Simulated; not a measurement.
# hypothetical GdAl3Fe: parallel and opposed starts, part 2 of 2

Wanted: the moments of hypothetical GdAl3Fe and the energy of each order that was tried.

Plane-wave spin-polarised DFT; first run at PBE with U = 3.6 eV on Gd f; each input names its own settings.

So far, largest site moment (μB): step 4 (run 1 (ferro ++)) 7.06.

In doubt: couplings from runs with rigid moments are approximate, which bears on exchange couplings and what follows from them.

## (5) Order 2, typed as antiferro q=(0,1/2,0) +−+−

Level of this step: PBE with U = 3.6 eV on Gd f; plane-wave spin-polarised DFT, collinear, default PAW files, self-consistent single point.

Wavevectors q are in fractions of the reciprocal vectors of the first cell as typed.

Now an order with opposed moments, at the same cutoff and smearing.

The cell is doubled to 10 atoms to hold this order.

The input, input.yaml:

```yaml
crystal:
  lattice:
    - [-2.04521747, 2.04521747, 5.55705672]
    - [4.09043494, -4.09043494, 11.11411344]
    - [2.04521747, 2.04521747, -5.55705672]
  atoms:
    - { symbol: Gd, position: [0.0066139, 0.00330695, 0.0], spin: 7.0 }
    - { symbol: Gd, position: [0.0066139, 0.50330695, 0.0], spin: -7.0 }
    - { symbol: Al, position: [0.40949725, 0.204748625, 0.0] }
    - { symbol: Al, position: [0.40949725, 0.704748625, 0.0] }
    - { symbol: Al, position: [0.24788867, 0.373944335, 0.5] }
    - { symbol: Al, position: [0.24788867, 0.873944335, 0.5] }
    - { symbol: Al, position: [0.74788867, 0.123944335, 0.5] }
    - { symbol: Al, position: [0.74788867, 0.623944335, 0.5] }
    - { symbol: Fe, position: [0.62411152, 0.31205576, 0.0], spin: 2.8 }
    - { symbol: Fe, position: [0.62411152, 0.81205576, 0.0], spin: -2.8 }
magnetization:
  spin_polarized: true
kpoints:
  mp_grid: { grid: [12, 6, 12] }
hamiltonian:
  xc: pbe
  hubbard: { sites: [{ species: Gd, l: f, u_eff: 3.6 }] }
scf:
  occupations: { method: fermi_dirac, width: 0.1 }
  lower_state_search: "off"
checkpoint:
  write: ground.run
  compress: false
  write_wavefunctions: false
  write_every: 100000
output:
  write_density: true
  write_potential: true
  elf: true
  volumetric_format: npy
```

Launch:

```console
$ dft run input.yaml --threads 2 --pin off --max-ram 5120MiB --backend cpu --events-out ev --progress --plain --runs-dir out
```

Numbers of over 12 decimals in the logs are rounded to 6 here.

The log of the run:

```text
Gd: projections on atomic orbitals take those of the free atom [Kr 4d10] 4f7 5s2 5p6 5d1 6s2, of charge +0.00 (hamiltonian.pseudopotentials.projection_atoms); the dataset's partial waves leave at most 2.5e-4 of an orbital's norm unspanned inside its sphere
Al: projections on atomic orbitals take those of the free atom [Ne] 3s2 3p1, of charge +0.00 (hamiltonian.pseudopotentials.projection_atoms); the dataset's partial waves leave at most 3.3e-8 of an orbital's norm unspanned inside its sphere
Fe: projections on atomic orbitals take those of the free atom [Ne] 3s2 3p6 3d6 4s2, of charge +0.00 (hamiltonian.pseudopotentials.projection_atoms); the dataset's partial waves leave at most 1.1e-6 of an orbital's norm unspanned inside its sphere
Engine: dft, aarch64-unknown-linux-gnu
Pseudopotentials: kind: paw
Pseudopotential: Gd, paw, valence charge 18, recommended cutoff 420 eV (normal), Gd.paw
Pseudopotential: Al, paw, valence charge 3, recommended cutoff 420 eV (normal), Al.paw
Pseudopotential: Fe, paw, valence charge 16, recommended cutoff 420 eV (normal), Fe.paw
Functional definition: PBE
  parameter kappa = 0.804
  parameter beta = 0.066725
  exchange = pbe_x(kappa = kappa, mu = beta*pi^2/3)
  correlation = pbe_c(beta = beta)
Crystal: 10 atoms, lattice volume = 185.958 Å³
Basis set: ecut = 420 eV, 3645 PW (Γ)
Bands: 64, of which v1, the nominal top of the filled ones, is band 43 counted from 1 (42 counted from 0)
Symmetry: 2 space group operations
Space group: Cm (ITA 8), of the structure as read, at distance tolerance 5.7e-5 Å
Magnetic group: BNS 8.35 (UNI 42), of the structure as read, at distance tolerance 5.7e-5 Å
k-points: 242 of 864 (time reversal used)
Non-local potential: Gd, projectors of the file, l = 0: 3, l = 1: 2, l = 2: 2, l = 3: 3
Non-local potential: Al, projectors of the file, l = 0: 2, l = 1: 2, l = 2: 1
Non-local potential: Fe, projectors of the file, l = 0: 3, l = 1: 2, l = 2: 3, l = 3: 1
PAW form: soft (Blöchl's): semilocal exchange-correlation on the pseudo side does not see the compensation charge
PAW one-centre angular grid: Gd, 590 points (default); XC on 64 Gauss nodes
PAW one-centre angular grid: Al, 110 points (default); XC on 64 Gauss nodes
PAW one-centre angular grid: Fe, 590 points (default); XC on 64 Gauss nodes
Initial density: superposition of atomic densities (chi_scale 0.1, normalization cell)
Starting moments: Σ|m| = 19.6 μB on 4 of 10 sites
Starting magnetic order: antiferromagnet; a translation exchanges its spin sublattices: spin-degenerate at every k-point
Initial wavefunctions: pseudopotential atomic-orbital guess
Functional: x = pbe(κ = 0.804, μ = 0.219515), c = pbe(β = 0.066725)
SCF iter   1: F=—  HF=-30852.742253 eV  |F-HF|=—  |Δ(HF+E_count)|=         —  Δρ=1.88e-1 (↑1.88e-1 ↓1.88e-1)  dr2=6.66e1  dr2_m=5.08e1  M=0.000 μB ∫|m|=16.841 μB  β_m=0.30  ethr=3.10e-3  ⟨swp⟩=6.0  Hψ=65361  notcnv=0  defer=553
[...]
SCF iter   6: F=—  HF=-30852.293729 eV  |F-HF|=—  |Δ(HF+E_count)|=   8.30e-1  Δρ=2.08e-3 (↑2.08e-3 ↓2.08e-3)  dr2=1.20e-2  dr2_m=2.27e-3  M=0.000 μB ∫|m|=18.686 μB  β_m=0.30  ethr=1.49e-4  ⟨swp⟩=3.0  Hψ=30049  notcnv=0  defer=367
Mixer restart at iter 6: flushing history
spin-set hold released at iteration 6 (site moments contracting): the magnetisation degrees of freedom join the quasi-Newton model from the next iteration; the mixer history was flushed
SCF iter   7: F=—  HF=-30852.683446 eV  |F-HF|=—  |Δ(HF+E_count)|=   3.90e-1  Δρ=1.58e-3 (↑1.58e-3 ↓1.58e-3)  dr2=2.11e-2  dr2_m=1.53e-3  M=0.000 μB ∫|m|=18.694 μB  β_m=0.65  ethr=1.40e-5  ⟨swp⟩=2.0  Hψ=27517  notcnv=0  defer=367
SCF iter   8: F=—  HF=-30853.390699 eV  |F-HF|=—  |Δ(HF+E_count)|=   7.07e-1  Δρ=2.79e-2 (↑2.79e-2 ↓2.79e-2)  dr2=5.22e0  dr2_m=2.31e-1  M=0.000 μB ∫|m|=18.007 μB  β_m=0.42  ethr=1.40e-5  ⟨swp⟩=3.1  Hψ=40469  notcnv=0  defer=371  recentre
SCF iter   9: F=—  HF=-30853.089320 eV  |F-HF|=—  |Δ(HF+E_count)|=   3.01e-1  Δρ=1.75e-3 (↑1.75e-3 ↓1.75e-3)  dr2=1.09e-2  dr2_m=2.48e-3  M=0.000 μB ∫|m|=18.577 μB  β_m=0.43  ethr=1.40e-5  ⟨swp⟩=3.2  Hψ=37276  notcnv=0  defer=371
[...]
SCF iter  12: F=—  HF=-30853.091321 eV  |F-HF|=—  |Δ(HF+E_count)|=   3.28e-4  Δρ=2.85e-4 (↑2.85e-4 ↓2.85e-4)  dr2=4.22e-5  dr2_m=1.31e-4  M=0.000 μB ∫|m|=18.449 μB  β_m=0.87  ethr=1.00e-6  ⟨swp⟩=2.0  Hψ=18792  notcnv=0  defer=363
SCF iter  13: F=—  HF=-30853.091494 eV  |F-HF|=—  |Δ(HF+E_count)|=   1.73e-4  Δρ=2.81e-4 (↑2.81e-4 ↓2.81e-4)  dr2=4.35e-4  dr2_m=4.48e-5  M=0.000 μB ∫|m|=18.417 μB  β_m=0.87  ethr=4.91e-8  ⟨swp⟩=2.0  Hψ=26046  notcnv=0  defer=363
SCF iter  14: F=—  HF=-30853.091482 eV  |F-HF|=—  |Δ(HF+E_count)|=   1.14e-5  Δρ=1.49e-4 (↑1.49e-4 ↓1.49e-4)  dr2=1.44e-4  dr2_m=8.76e-6  M=0.000 μB ∫|m|=18.413 μB  β_m=0.82  ethr=4.91e-8  ⟨swp⟩=2.0  Hψ=18376  notcnv=0  defer=363
SCF iter  15: F=—  HF=-30853.091476 eV  |F-HF|=—  |Δ(HF+E_count)|=   6.06e-6  Δρ=2.63e-5 (↑2.63e-5 ↓2.63e-5)  dr2=3.86e-6  dr2_m=2.63e-7  M=0.000 μB ∫|m|=18.415 μB  β_m=0.91  ethr=4.91e-8  ⟨swp⟩=2.0  Hψ=18372  notcnv=0  defer=363
SCF iter  16: F=—  HF=-30853.091477 eV  |F-HF|=—  |Δ(HF+E_count)|=   6.50e-7  Δρ=1.85e-5 (↑1.85e-5 ↓1.85e-5)  dr2=2.56e-6  dr2_m=5.76e-8  M=0.000 μB ∫|m|=18.414 μB  β_m=0.91  ethr=4.49e-9  ⟨swp⟩=2.0  Hψ=17785  notcnv=0  defer=363
SCF iter  17: F=—  HF=-30853.091477 eV  |F-HF|=—  |Δ(HF+E_count)|=   1.02e-7  Δρ=4.08e-6 (↑4.08e-6 ↓4.08e-6)  dr2=1.17e-7  dr2_m=1.20e-9  M=0.000 μB ∫|m|=18.413 μB  β_m=0.80  ethr=2.98e-9  ⟨swp⟩=1.6  Hψ=15506  notcnv=0  defer=363
iter 18 met the thresholds in force, and the SCF goes on: an eigenvalue changes by 15.50 meV, over its tolerance of 10.00 meV (output.eigenvalues, Limitations)
SCF iter  18: F=-30853.091477 eV  HF=-30853.091477 eV  |F-HF|=1.30e-8  |Δ(HF+E_count)|=   7.57e-9  Δρ=1.44e-6 (↑1.44e-6 ↓1.44e-6)  dr2=1.40e-8  dr2_m=4.78e-10  M=0.000 μB ∫|m|=18.413 μB  β_m=0.90  ethr=1.16e-10  ⟨swp⟩=13.1  Hψ=50948  notcnv=0
iter 19 met the thresholds in force, and the SCF goes on: an eigenvalue changes by 15.50 meV, over its tolerance of 10.00 meV (output.eigenvalues, Limitations)
SCF iter  19: F=-30853.091477 eV  HF=-30853.091477 eV  |F-HF|=4.92e-9  |Δ(HF+E_count)|=  1.38e-10  Δρ=8.45e-7 (↑8.45e-7 ↓8.45e-7)  dr2=5.17e-9  dr2_m=1.38e-10  M=0.000 μB ∫|m|=18.413 μB  β_m=0.85  ethr=1.63e-11  ⟨swp⟩=1.0  Hψ=34545  notcnv=0
```

Wall time 5.7 min (2 threads of Arm Neoverse V1, shared host); peak memory 4 GiB.

Residual by cycle:

cycle, log10 residual and a bar from the least value:
```
        1        1.8 ##############################
        3        0.8 ###########################
        4       -0.9 ######################
        6       -1.9 ###################
        8        0.7 ###########################
        9       -2.0 ###################
       11       -3.1 ###############
       12       -4.4 ############
       14       -3.8 #############
       16       -5.6 ########
       17       -6.9 ####
       19       -8.3
```

The run was cut off at its time limit.

After 19 cycles the residual stands at 5.2e-9.

## (6) Order 3, typed as antiferro q=(0,0,1/2) +−−+

The density is converged from the given moments; the state reached depends on that start.

This order needs a doubled cell of 10 atoms.

input.yaml, the sections that differ from step 5:

```yaml
crystal:
  lattice:
    - [-2.04521747, 2.04521747, 5.55705672]
    - [2.04521747, -2.04521747, 5.55705672]
    - [4.09043494, 4.09043494, -11.11411344]
  atoms:
    - { symbol: Gd, position: [0.0066139, 0.0066139, 0.0], spin: 7.0 }
    - { symbol: Gd, position: [0.0066139, 0.0066139, 0.5], spin: -7.0 }
    - { symbol: Al, position: [0.40949725, 0.40949725, 0.0] }
    - { symbol: Al, position: [0.40949725, 0.40949725, 0.5] }
    - { symbol: Al, position: [0.24788867, 0.74788867, 0.25] }
    - { symbol: Al, position: [0.24788867, 0.74788867, 0.75] }
    - { symbol: Al, position: [0.74788867, 0.24788867, 0.25] }
    - { symbol: Al, position: [0.74788867, 0.24788867, 0.75] }
    - { symbol: Fe, position: [0.62411152, 0.62411152, 0.0], spin: -2.8 }
    - { symbol: Fe, position: [0.62411152, 0.62411152, 0.5], spin: 2.8 }
kpoints:
  mp_grid: { grid: [12, 12, 6] }
# magnetization, hamiltonian, scf, checkpoint: as in step 5
# output: removed
```

The log of the run:

```text
[...]
Crystal: 10 atoms, lattice volume = 185.958 Å³
Basis set: ecut = 420 eV, 3649 PW (Γ), FFT grids on a1+a2+a3, a2, −a1+a2
Bands: 64, of which v1, the nominal top of the filled ones, is band 43 counted from 1 (42 counted from 0)
Symmetry: 4 space group operations
[...]
k-points: 154 of 864 (time reversal used)
[...]
Free energy (F): -30853.033100 eV
[...]
Internal energy: -30852.732942 eV  (E = F + TS)
E sigma→0 (E₀):  -30852.883021 eV
Entropy (-TS):   -0.300157 eV (-30.016 meV/atom)
Fermi energy:    10.409508 eV
[...]
Occupation matrices written to <dir>
[key lines of the parts left out:]
SCF converged after 18 iterations
Magnetization: 0.0000 μB (43.0000 up, 43.0000 down)
```

Elapsed: 3.4 min, on 2 threads; peak memory 2.6 GiB; 6.6 min of CPU time.

Site moment by atom:

```
atom  site moment (μB)
 Gd1              7.09
 Gd2             -7.09
 Al3              0.02
 Al4             -0.02
 Al5              0.00
 Al6              0.00
 Al7              0.00
 Al8              0.00
 Fe9             -1.51
Fe10              1.51
```

The run ends antiferromagnetic, with moments up to 7.09 μB, 6.60 meV an atom above the first run in free energy.

## (7) Run 4 (antiferro q=(0,1/2,0) +−−+)

The cell is doubled to 10 atoms to hold this order.

This run holds the same structure in another cell (b 6.265 → 12.529 Å, c 12.529 → 6.265 Å).

input.yaml, the sections that differ from step 6:

```yaml
crystal:
  lattice:
    - [-2.04521747, 2.04521747, 5.55705672]
    - [4.09043494, -4.09043494, 11.11411344]
    - [2.04521747, 2.04521747, -5.55705672]
  atoms:
    - { symbol: Gd, position: [0.0066139, 0.00330695, 0.0], spin: 7.0 }
    - { symbol: Gd, position: [0.0066139, 0.50330695, 0.0], spin: -7.0 }
    - { symbol: Al, position: [0.40949725, 0.204748625, 0.0] }
    - { symbol: Al, position: [0.40949725, 0.704748625, 0.0] }
    - { symbol: Al, position: [0.24788867, 0.373944335, 0.5] }
    - { symbol: Al, position: [0.24788867, 0.873944335, 0.5] }
    - { symbol: Al, position: [0.74788867, 0.123944335, 0.5] }
    - { symbol: Al, position: [0.74788867, 0.623944335, 0.5] }
    - { symbol: Fe, position: [0.62411152, 0.31205576, 0.0], spin: -2.8 }
    - { symbol: Fe, position: [0.62411152, 0.81205576, 0.0], spin: 2.8 }
kpoints:
  mp_grid: { grid: [12, 6, 12] }
# magnetization, hamiltonian, scf, checkpoint: as in step 6
```

The log of the run:

```text
[...]
Crystal: 10 atoms, lattice volume = 185.958 Å³
Basis set: ecut = 420 eV, 3645 PW (Γ), FFT grids on a1+a3, a2+2a3, a3
Bands: 64, of which v1, the nominal top of the filled ones, is band 43 counted from 1 (42 counted from 0)
Symmetry: 2 space group operations
[...]
k-points: 242 of 864 (time reversal used)
[...]
Free energy (F): -30853.086251 eV
[...]
Internal energy: -30852.827127 eV  (E = F + TS)
E sigma→0 (E₀):  -30852.956689 eV
Entropy (-TS):   -0.259124 eV (-25.912 meV/atom)
Fermi energy:    10.426619 eV
[...]
Occupation matrices written to <dir>
[key lines of the parts left out:]
SCF converged after 19 iterations
Magnetization: 0.0000 μB (43.0000 up, 43.0000 down)
```

Wall time 5.3 min (2 threads); peak memory 3.9 GiB.

The run ends antiferromagnetic, with moments up to 7.08 μB, 1.28 meV an atom above the first run in free energy.

## (8) Energies of the orders

Lowest of the starts tried; no proof of the ground state. Ranking, by row:

```
               typed order        final state  order kept  energy over the lowest (meV an atom)  energy (meV a magnetic atom)  largest moment (μB)  net moment (μB a cell)  atoms
                  ferro ++      ferromagnetic         yes                                     0                             0                7.058                   8.884      5
antiferro q=(0,1/2,0) +--+  antiferromagnetic         yes                                 1.283                         3.208                7.082                       0     10
antiferro q=(0,0,1/2) +--+  antiferromagnetic         yes                                 6.598                          16.5                7.091                       0     10
```

## (9) Do the couplings give these energies?

Couplings from a run on the lowest state (rigid moments), for some of the shells:

| pair | distance (Å) | mean J (meV) | range within the shell (meV) |
| --- | --- | --- | --- |
| Fe–Gd | 3.17 | -0.487 | 0 |
| Gd–Gd | 4.09 | -0.443 | 0 |
| Fe–Fe | 4.09 | 6.62 | 0 |
| Fe–Gd | 4.25 | -1.30 | 0 |
| Gd–Gd | 5.78 | 0.149 | 0 |
| Fe–Fe | 5.78 | -1.21 | 0 |
| Fe–Gd | 5.90 | 0.272 | 0 |
| Gd–Gd | 6.26 | -0.0590 | 0 |
| Fe–Fe | 8.18 | -1.54 | 0 |

With E = −Σ J e·e over ordered pairs, summed pair by pair out to 11.84 Å, the orders cost (meV a magnetic atom):

```
               typed order  self-consistent  from the couplings
                  ferro ++              0.0                 0.0
antiferro q=(0,1/2,0) +--+              3.2                11.7
antiferro q=(0,0,1/2) +--+             16.5                26.9
```

## (10) Outcome

| Quantity | Value |
| --- | --- |
| lowest state found | ferromagnetic (typed ferro ++) |
| largest site moment in that state | 7.06 μB |
| net moment a cell in that state | 8.88 μB |
| next state | antiferromagnetic, 3.21 meV a magnetic atom higher |

**Reading.** Of the runs that finished, the ferromagnetic state from the start «ferro ++» lies lowest, with moments up to 7.06 μB, 3.2 meV a magnetic atom below the next, an antiferromagnetic state. A coupling run on the lowest state with moments reads a negative rotation (-8.4 meV a cell at q = (0.21, 0.21, 0.29) of its cell, a point of a coarse mesh), so another order, collinear or not, may lie lower; for orders in the ranking the self-consistent energies outweigh this reading. The couplings rank the orders as the self-consistent runs do; the largest miss is 10.4 meV, on an order at 16.5 meV. Not in the ranking, since the run did not finish: «antiferro q=(0,1/2,0) +−+−». Over both relaxations the volume changed by +2.0 %. The shortest Fe–Fe distance went from 4.15 to 4.09 Å.

Caveats: Only free energies at a smearing of 0.1 eV are compared; with states at the Fermi level the differences shift at zero width. Only the starts of this study were tried; further patterns, canted and longer-period orders are not in the ranking. The program's own search for lower states was off in the run that this rests on. The 4f shell is half filled, so it carries no orbital moment to first order.

[Logs and program files are shortened in this print: banners, set-up blocks, solver, clock and traceback lines can be left out without a mark of their own.]

[Logs are printed without paths, hosts, clocks, repeated set-up lines and the standing remarks that a program may print on its own settings, such as how far it seeks lower states.]

[Hosts, paths, dates, database ids (printed as entryN), source tags and the programs' standing remarks are cut or masked in the printed files.]

[Where a cell is said to come from a database of computed structures, the database is the Materials Project.]
